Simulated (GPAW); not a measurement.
## KF (Pm-3m): one start, several treatments of the self-energy

Aim: compare treatments of exchange, screening and correlation for the gap of KF (Pm-3m).

Method: LDA and many-body steps on it, plane waves, in GPAW 26.7.0.

Report form: the programs' logs are mostly left out.

### 1. Starting point

The structure is cubic, space group Pm-3m (No. 221). The conventional cell has a = 3.259 Å, b = 3.259 Å, c = 3.259 Å, α = 90.00°, β = 90.00°, γ = 90.00°. Nearest to K lie 8 F at 2.82 Å. Nearest to F lie 8 K at 2.82 Å. Farther neighbours and most contacts between anions are not listed.

As a file:

```cif
data_structure
_symmetry_space_group_name_H-M 'Pm-3m'
_symmetry_Int_Tables_number 221
_cell_length_a 3.2590
_cell_length_b 3.2590
_cell_length_c 3.2590
_cell_angle_alpha 90.000
_cell_angle_beta 90.000
_cell_angle_gamma 90.000
_cell_volume 34.61
loop_
_atom_site_label
_atom_site_type_symbol
_atom_site_symmetry_multiplicity
_atom_site_Wyckoff_symbol
_atom_site_fract_x
_atom_site_fract_y
_atom_site_fract_z
_atom_site_occupancy
K1 K 1 a 0.00000 0.00000 0.00000 1
F1 F 1 b 0.50000 0.50000 0.50000 1
```

The cell and positions are those that the Materials Project relaxed with its own functionals (PBE, PBE+U or r2SCAN), kept fixed. This is not the form that KF usually takes at ambient conditions.

### 2. Empty states on the mesh, 4×4×4 mesh, 119 bands

This step: GPAW 26.7.0; DFT, LDA, plane waves, PAW.

The sums over transitions need many empty states on a uniform mesh; this step solves for them.

run.py reads:

```python
import json
import numpy as np
from gpaw.mpi import world
from gpaw import GPAW

calc = GPAW('gs.gpw').fixed_density(kpts={'size': (4, 4, 4), 'gamma': True},
    parallel={'domain': 1, 'band': 1},
    txt='nscf.txt')
calc.diagonalize_full_hamiltonian(nbands=119)
calc.write('full.gpw', mode='all')
res = {}
kpts = calc.get_ibz_k_points()
res['kpts'] = kpts
res['eigenvalues'] = [calc.get_eigenvalues(kpt=k) for k in range(len(kpts))]
res['n_electrons'] = calc.get_number_of_electrons()

if world.rank == 0:
    with open('result.json', 'w') as f:
        json.dump(res, f, default=lambda x: x.tolist())
```

Started as:

```sh
$ mpirun -n 4 gpaw python run.py
```

The job ended after 8.6 s (4 MPI ranks of Arm Neoverse V1, shared host; peak memory 1 GiB; 34 s of CPU time).

This step gave:

```yaml
gap: 5.916 eV
k_of_the_valence_top: 0.5, 0.5, 0
k_of_the_conduction_bottom: 0, 0, 0
least_direct_gap: 5.968 eV
k_points_computed: 10
lowest_point_of_the_top_converged_band_above_the_valence_top: 116.9379 eV
```

On this mesh the gap is 5.916 eV.

### 3. G0W0, Godby-Needs plasmon pole

Now the one-shot GW correction: screening in the RPA, then the self-energy of the levels asked for.

This step: G0W0 with a vertex from the rALDA kernel on LDA, plane waves, PAW.

run.py reads:

```python
import json
import numpy as np
from gpaw.mpi import world
from gpaw.response.g0w0 import G0W0

gw = G0W0('full.gpw',
    filename='gw',
    kpts=[0, 7],
    bands=(6, 10),
    ecut=125,
    nbands=109,
    integrate_gamma='WS',
    ppa=True,
    xc='rALDA',
    fxc_mode=None,
    fxc_modes=['GWP', 'GWS', 'GWG'],
    do_GW_too=True)
gw.calculate()
res = {mode: {k: v for k, v in r.items() if k != 'sigma_eskwn'}
       for mode, r in gw.all_results.items()}

if world.rank == 0:
    with open('result.json', 'w') as f:
        json.dump(res, f, default=lambda x: x.tolist())
```

Started as:

```sh
$ mpirun -n 4 gpaw python run.py
```

The job ended after 66 s (4 MPI ranks; peak memory 1.8 GiB; 4.4 min of CPU time).

Numbers from this step:

| Item | Value |
| --- | --- |
| gap with the vertex in the polarisability | 9.189 eV |
| gap with the vertex in the self-energy | 10.13 eV |
| gap with the vertex in both | 9.751 eV |
| G0W0 gap on the points computed | 9.608 eV |
| least direct G0W0 gap on the computed points | 9.664 eV |
| Z at the valence top | 0.7989 |
| Z at the conduction bottom | 0.8881 |
| starting gap on the mesh | 5.916 eV |
| k of the valence top | 0.5, 0.5, 0 |
| k of the conduction bottom | 0, 0, 0 |

The gap on the mesh goes from 5.92 eV to 9.61 eV, a correction of +3.69 eV.

### 4. G0W0 with rALDA vertex

Changes to run.py since step 3:

```diff
@@ -9,4 +9,4 @@
     bands=(6, 10),
-    ecut=125,
-    nbands=109,
+    ecut=75,
+    nbands=51,
     integrate_gamma='WS',
@@ -14,5 +14,3 @@
     xc='rALDA',
-    fxc_mode=None,
-    fxc_modes=['GWP', 'GWS', 'GWG'],
-    do_GW_too=True)
+    fxc_mode='GWG')
 gw.calculate()
```

Started as:

```sh
$ mpirun -n 4 gpaw python run.py
```

Elapsed: 18 s, on 4 MPI ranks; peak memory 1.2 GiB.

Numbers from this step:

```
quasiparticle gap on the points computed              : 9.803 eV
least direct quasiparticle gap on the computed points : 9.852 eV
Z at the valence top                                  : 0.8017
Z at the conduction bottom                            : 0.8995
starting gap on the mesh                              : 5.916 eV
k of the valence top                                  : 0.5, 0.5, 0
k of the conduction bottom                            : 0, 0, 0
```

Against G0W0 in GPAW (4×4×4 mesh, 109 bands, screening to 125 eV, Godby-Needs plasmon pole), the gap moves by +0.194 eV.

### 5. The runs together

Times are wall times on 4 MPI ranks of Arm Neoverse V1, shared host, good to a factor of about two.

```tsv
run	mesh	bands	screening cutoff (eV)	DFT gap (eV)	gap on the mesh (eV)	direct (eV)	time
G0W0, Godby-Needs plasmon pole	4×4×4	109	125	5.916	9.608	9.664	66 s
G0W0 with rALDA vertex	4×4×4	51	75	5.916	9.803	9.852	18 s
```

### 6. Results

```json
{
  "G0W0, Godby-Needs plasmon pole": "9.608 eV",
  "G0W0 with rALDA vertex": "9.803 eV",
  "known limits": "not at the basis limit; coarse k mesh"
}
```

What this shows: G0W0 with rALDA vertex: +0.194 eV against G0W0, Godby-Needs plasmon pole, at other bands or cutoff, so not like for like. With the rALDA kernel as a vertex the gap is 9.19 eV (in the polarisability), 10.13 eV (in the self-energy) and 9.75 eV (in both), against 9.61 eV without. Bands and cutoff are finite, so the gap is not at the basis limit. The miss can reach some tenths of an eV and take either sign; the mesh is an error of its own. These stock PAW sets were not made for GW. In the G0W0 runs levels were corrected at 2 k points alone, so a gap called «on the mesh» is the least over those, and an edge elsewhere would be missed. The 4×4×4 mesh is coarse for this cell, which bears on the long-range parts of exchange and screening.

[Paths, hosts, dates, memory and timing lines, banners, echoed tables and standing remarks are left out of the program output.]

[Logs are printed without paths, hosts, clocks, repeated set-up lines and the standing remarks that a program may print on its own settings, such as how far it seeks lower states.]

[Runs of the session that timed out or met a known fault of the program may be left out.]

[Hosts, paths, dates, database ids (printed as entryN), source tags and the programs' standing remarks are cut or masked in the printed files.]
